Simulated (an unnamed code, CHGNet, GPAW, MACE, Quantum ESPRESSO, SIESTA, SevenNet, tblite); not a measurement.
# CsCl-type MgTl, displaced supercell (54 atoms): other programs against plane waves

Aim: forces, pressure of CsCl-type MgTl, displaced supercell (54 atoms) at one geometry, from other programs and methods, against plane-wave PBE.

Results are calculated, not measured.

The database entry behind the starting cell differs from later determinations by our own check (0.1 to 0.3 % short, probably kX units), so it need not match the best structure at ambient conditions.

## Step 1: The structure

The cell holds 54 atoms (27 Mg and 27 Tl), with edges of 10.88, 10.88 and 10.88 Å. Recipe: CsCl-type MgTl (a = 3.628 Å), 3 x 3 x 3 conventional cells; every coordinate displaced by a Gaussian of 0.05 Å. Then every atom was moved at random, 0.03 Å r.m.s. a Cartesian component. The density is 7.95 g/cm³.

## Step 2: The reference input

Quantum ESPRESSO 7.5: Kohn-Sham DFT, PBE, SSSP efficiency 1.3.0 pseudopotentials, plane waves. Its input, pw.in:

```
&control
  calculation = 'scf'
  pseudo_dir = './pseudo'
  outdir = './tmp'
  disk_io = 'none'
  tprnfor = .true.
  tstress = .true.
/
&system
  ibrav = 0
  nat = 54
  ntyp = 2
  ecutwfc = 45
  ecutrho = 360
  nosym = .true.
  occupations = 'smearing'
  smearing = 'fd'
  degauss = 0.003675
/
&electrons
  conv_thr = 2.7e-07
  electron_maxstep = 100
  mixing_beta = 0.2
  mixing_mode = 'local-TF'
  diagonalization = 'david'
/
ATOMIC_SPECIES
Mg 24.305 Mg.upf
Tl 204.380 Tl.upf
CELL_PARAMETERS angstrom
10.88400 0.00000 0.00000
0.00000 10.88400 0.00000
0.00000 0.00000 10.88400
ATOMIC_POSITIONS crystal
Mg 0.00055 0.00123 0.99534
Tl 0.16648 0.15948 0.16622
Mg 0.99965 0.99845 0.33590
Tl 0.16893 0.16894 0.49956
[... 48 atom lines left out ...]
Mg 0.67057 0.66710 0.66688
Tl 0.83398 0.83373 0.83483
K_POINTS gamma
```

```console
$ OMP_NUM_THREADS=1 mpirun -np 4 pw.x -in pw.in > output.txt
```

Elapsed: 1.8 min, on 4 MPI ranks of Arm Neoverse V1, shared host; peak memory 2.7 GiB; 7.3 min of CPU time.

It converged with an r.m.s. force component of 0.13 eV/Å and a pressure of 5.7 GPa.

## Step 3: What was run beside it

- CHGNet: machine-learned potential, published weights.
- GPAW 26.7.0: PAW with atomic orbitals (LCAO), plane waves or a real-space grid of spacing h.
- MACE: machine-learned potential, published weights.
- Quantum ESPRESSO 7.5: plane waves; labels (QE) give functional, pseudopotential set and cutoffs of waves/density.
- SIESTA 5.4.2: numerical atomic orbitals, whose automatically made sets are far from complete, with PseudoDojo norm-conserving potentials that we converted to its format (checked against plane waves on the same files for H, C, O, Si, Ge and Ca alone); labels give functional, basis size, energy shift and mesh cutoff.
- SevenNet: machine-learned potential, published weights.
- tblite 0.8.0: extended tight binding, driven from Python.

All use the same cell and atoms, and the electronic-structure runs the same k-mesh.

## Step 4: All runs compared

Differences are against the reference: forces as r.m.s. over components, share as that over the reference's r.m.s. force, slope as the fitted ratio of a run's forces to the reference's.

```tsv
run	Δ force, r.m.s. (meV/Å)	share (%)	slope	Δ pressure (GPa)	cores	CPU time	memory (GiB)
reference	-	-	-	-	4	7.3 min	2.7
CHGNet r2SCAN potential	113	87.9	0.128	-5.44	1	-	-
GPAW PBE, grid h 0.24 Å (coarse)	24.9	19.5	0.950	-	2	-	-
MACE MP-0b2 small potential	55.0	43.0	0.762	-4.09	1	-	-
QE PBE, sssp-1.3.0-efficiency, 25/200 Ry (coarse)	0.914	0.714	0.996	-2.58	2	3 min	1.1
SIESTA PBE, DZ, shift 0.01 Ry, mesh 500 Ry (coarse)	89.0	69.5	1.546	3.97	1	-	-
SIESTA PBE, DZP, shift 0.01 Ry, mesh 200 Ry	51.8	40.4	1.203	2.55	1	-	-
SIESTA PBE, DZP, shift 0.01 Ry, mesh 500 Ry	34.6	27.0	1.185	2.44	2	-	-
SIESTA PBE, SZ, shift 0.01 Ry, mesh 500 Ry (coarse)	58.7	45.8	1.340	3.08	1	-	-
SIESTA PBE, SZP, shift 0.01 Ry, mesh 500 Ry (coarse)	44.7	34.9	1.253	2.65	1	-	-
SevenNet l3i5 potential	58.7	45.8	0.911	-3.40	1	-	-
tblite GFN1-xTB	104	80.9	1.236	17.4	1	-	-
```

Rows marked coarse were listed beforehand as settings not expected to be converged; some can still land near the reference.

Runs without a result: GPAW PBE, LCAO dzp, h 0.2 Å (cut off at its time limit); GPAW PBE, LCAO dzp, h 0.25 Å (cut off at its time limit); GPAW PBE, LCAO szp(dzp), h 0.2 Å (cut off at its time limit); GPAW PBE, LCAO dzp, h 0.2 Å, other mixer settings (cut off at its time limit).

CPU time is summed over cores on shared hosts, so it is rough.

## Step 5: What came out

Forces lie from 0.71 % (QE PBE, sssp-1.3.0-efficiency, 25/200 Ry, coarse) to 88 % (CHGNet r2SCAN potential) of the reference's r.m.s. force of 0.13 eV/Å away from it. The PBE runs in local orbitals, coarse settings apart, differ by 27 % (SIESTA PBE, DZP, shift 0.01 Ry, mesh 500 Ry) to 40 % (SIESTA PBE, DZP, shift 0.01 Ry, mesh 200 Ry); basis, grid and potentials can all enter. Tight binding differs by 81 % (tblite GFN1-xTB); it is another model, with fitted parameters of its own, and the xTB methods hold dispersion. Machine-learned potentials differ by 43 % (MACE MP-0b2 small potential) to 88 % (CHGNet r2SCAN potential); they were trained on other programs' data, some at another functional. Among those trained on PBE data the slope goes as low as 0.76.

Runs with settings chosen to be coarse differ by 0.71 % (QE PBE, sssp-1.3.0-efficiency, 25/200 Ry) to 70 % (SIESTA PBE, DZ, shift 0.01 Ry, mesh 500 Ry), their programs' other errors included. SIESTA PBE, DZ, shift 0.01 Ry, mesh 500 Ry stiffens the forces by a factor of 1.55 while following their directions (correlation 0.963); the slopes of the 5 SIESTA runs lie between 1.18 and 1.55. From SIESTA PBE, DZP, shift 0.01 Ry, mesh 200 Ry to the finer SIESTA PBE, DZP, shift 0.01 Ry, mesh 500 Ry the share falls from 40 to 27 %. SIESTA PBE, DZ, shift 0.01 Ry, mesh 500 Ry lies farther from the reference (70 %) than the smaller basis of SIESTA PBE, SZ, shift 0.01 Ry, mesh 500 Ry (46 %). Pressures at PBE, coarse settings apart, lie +2.44 to +2.55 GPa from the reference's.

**Limits.** Periodic xTB results under one method name differ between programs and library versions. The potentials hold different valence shells: 405 electrons in the reference, 621 in GPAW and 621 in SIESTA; this bears on differences. The reference's pressure holds the uncorrected Pulay stress of its 45 Ry basis, so small pressure differences may be the reference's own error. The electron count is odd in these runs, and they have no spin polarisation, so the unpaired electron is spread evenly over both spins. Machine-learned potentials mimic data converged in k, so the reference's own k-point error enters their differences. The electron count is odd and the run has no spin polarisation, so levels at the top are partly filled by construction. The electronic-structure runs sample only Γ, in a cell whose shortest periodic width is 11 Å, which is coarse for a cell with partly filled levels. Spin–orbit coupling is left out, which matters for the levels of the heavy elements. The reference's pressure of 5.7 GPa reflects the volume that the recipe set, positions that aren't this level's minimum and the coarse k-sampling. Where levels are smeared, the DFT runs use Fermi–Dirac occupations at 580 K (0.05 eV), and energies are free energies. The atoms were displaced at random, and shares hang on the size of the forces that this gives. The reference's cutoffs and mesh weren't converged further here.

[Logs are printed without paths, hosts, clocks, repeated set-up lines and the standing remarks that a program may print on its own settings, such as how far it seeks lower states.]

[Hosts, paths, dates, database ids (printed as entryN), source tags and the programs' standing remarks are cut or masked in the printed files.]

[Cells were taken only where this reference lay near another plane-wave run.]
